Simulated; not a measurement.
In doubt: masses and optical values from hybrid runs of this build are listed as unsure (in some of the runs), which bears on the screening that GW takes from such a start.

CdWO4 (P2/c), computed twice by G0W0.

```xyz
12
Lattice="5.0400 0.0000 0.0000 0.0000 5.8701 0.0000 -0.1310 0.0000 5.0824" Properties=species:S:1:pos:R:3 pbc="T T T"
Cd    2.4873    4.0932    1.2706
Cd    2.4218    1.7769    3.8118
W    -0.0327    1.0481    1.2706
W    -0.0982    4.8220    3.8118
O     0.8926    0.5606    4.8303
O     3.9510    0.5606    2.7933
O     4.0164    5.3095    0.2521
O     0.9581    5.3095    2.2891
O     1.1694    2.1737    1.9511
O     3.8051    2.1737    0.5901
O     3.7396    3.6964    3.1313
O     1.1039    3.6964    4.4923
```

The cell and positions come from the Crystallography Open Database and are kept as given unless a step says otherwise. Spin-orbit coupling is left out unless a run names it. PAW set soft_2, made with PBE.

The first (start LDA, 2×2×2 mesh, 321 empty bands, screening to 96 eV; 1 × NVIDIA GB200 (shared by 2 runs) with 24 threads of Arm Neoverse V2, shared host) gave, on its mesh: starting gap 2.97 eV, G0W0 gap 4.47 eV, RPA ε∞ (mean) 5.03, 2.6 s.

The second gave: starting gap 4.53 eV, G0W0 gap 4.98 eV, RPA ε∞ (mean) 3.81, 35 s.

What was changed in the input? Choose among start, files, mesh, bands and cutoff, frequency model or another key.

Changed: start from LDA to HSE06 and mesh from 2×2×2 to 4×2×4. A jump of this size in the start, with ε∞ moving the other way, marks another functional. Other changes could give like numbers; this is the one that was made.

Limits: not at the basis limit; d shell near the gap, gap tends to lie low; no spin-orbit coupling; coarse k mesh.

[Paths, hosts, dates, memory and timing lines, banners, echoed tables and standing remarks are left out of the program output.]

[Logs are printed without paths, hosts, clocks, repeated set-up lines and the standing remarks that a program may print on its own settings, such as how far it seeks lower states.]

[Runs of the session that timed out or met a known fault of the program may be left out.]

[Cells called generated may have been cut or substituted from an entry of the Crystallography Open Database or the Materials Project.]

[Hosts, paths, dates, database ids (printed as entryN), source tags and the programs' standing remarks are cut or masked in the printed files.]
